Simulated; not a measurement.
## Ra (Im-3m, 1 atom in the cell): heat capacity C_V against temperature, fitted and tested on a withheld row

System: Ra (Im-3m, 1 atom in the cell), 1 Ra in the cell. Cell as run: a = 4.458, b = 4.458, c = 4.458 Å, angles 109.5, 109.5, 109.5°, 1 atoms. From the study “Lattice dynamics of Ra (Im-3m, 1 atom in the cell)”.

Method: DFT PBEsol, scalar-relativistic, plane waves, PAW. Settings shared by all rows: cutoff 540 eV, 12×12×12 k-mesh, 4×4×4 q-mesh, Methfessel-Paxton occupations, smearing width 0.2 eV. The volume was held at that of the database entry and not relaxed, so the modes belong to a cell under -0.38 GPa at this level. Spin-orbit coupling is left out, which can matter for the heavy elements here. These are harmonic frequencies at zero temperature: anharmonic shifts, linewidths and thermal expansion are left out.

Harmonic thermodynamic functions per atom, from the density of states. Interpolated from a 4×4×4 q mesh.

The table, with one value held back:

```csv
temperature (K),heat capacity C_V (J/mol-atom/K)
0,0.00
50,22.24
100,?
200,24.76
300,24.86
400,24.89
```

Q: What heat capacity C_V should the row at temperature = 100 K hold? Fit a suitable law to the other rows.

**Law.** At high temperature the harmonic heat capacity approaches 3R as C_V = 3R (1 − Θ²/20T²), a straight line in 1/T², with Θ the second-moment Debye temperature. Only rows above 0.85 × 3R are used. In symbols, C_V = c0 + c1 (10⁴/T²), with heat capacity C_V in J/mol-atom/K.

**Fit.** Least squares on 4 rows: the means are 1.1059 for 10⁴/T² and 24.1875 for the value; the sums about the means are Sxx = 11.1867 and Sxy = -7.52825. So c1 = Sxy/Sxx = -0.67297 and c0 = 24.1875 − c1 × 1.1059 = 24.9317.

```
temperature (K)   10⁴/T²  computed     fit  computed − fit
             50        4     22.24  22.240           0.000
            200     0.25     24.76  24.763          -0.003
            300  0.11111     24.86  24.857           0.003
            400   0.0625     24.89  24.890           0.000
```

The intercept, 24.93, stands against 3R = 24.94 J/(mol K). From the slope, Θ = √(−20 × 10⁴ c1 / c0) = 73.5 K. The 1/T⁴ term that the line leaves out flattens the slope, so this Θ is somewhat low.

**Prediction.** At temperature = 100 K, 10⁴/T² = 1, so the law predicts 24.259 J/mol-atom/K. The computed value is 24.22 J/mol-atom/K, 0.039 below the prediction (0.2 % of it). The row lies between fitted rows, so this is an interpolation. The miss is 17 times the rms residual of the fit, 0.002.

Cost of the run (DFPT phonons, PBEsol, Ra, 1 atom, k-mesh 12×12×12, cutoff 540 eV, q-mesh 4×4×4): 54 s of wall time on 8 threads of AMD EPYC 9R45 (Zen 5), shared host.

[Logs are printed without paths, hosts, clocks, repeated set-up lines and the standing remarks that a program may print on its own settings, such as how far it seeks lower states.]

[Hosts, paths, dates, database ids (printed as entryN), source tags and the programs' standing remarks are cut or masked in the printed files.]
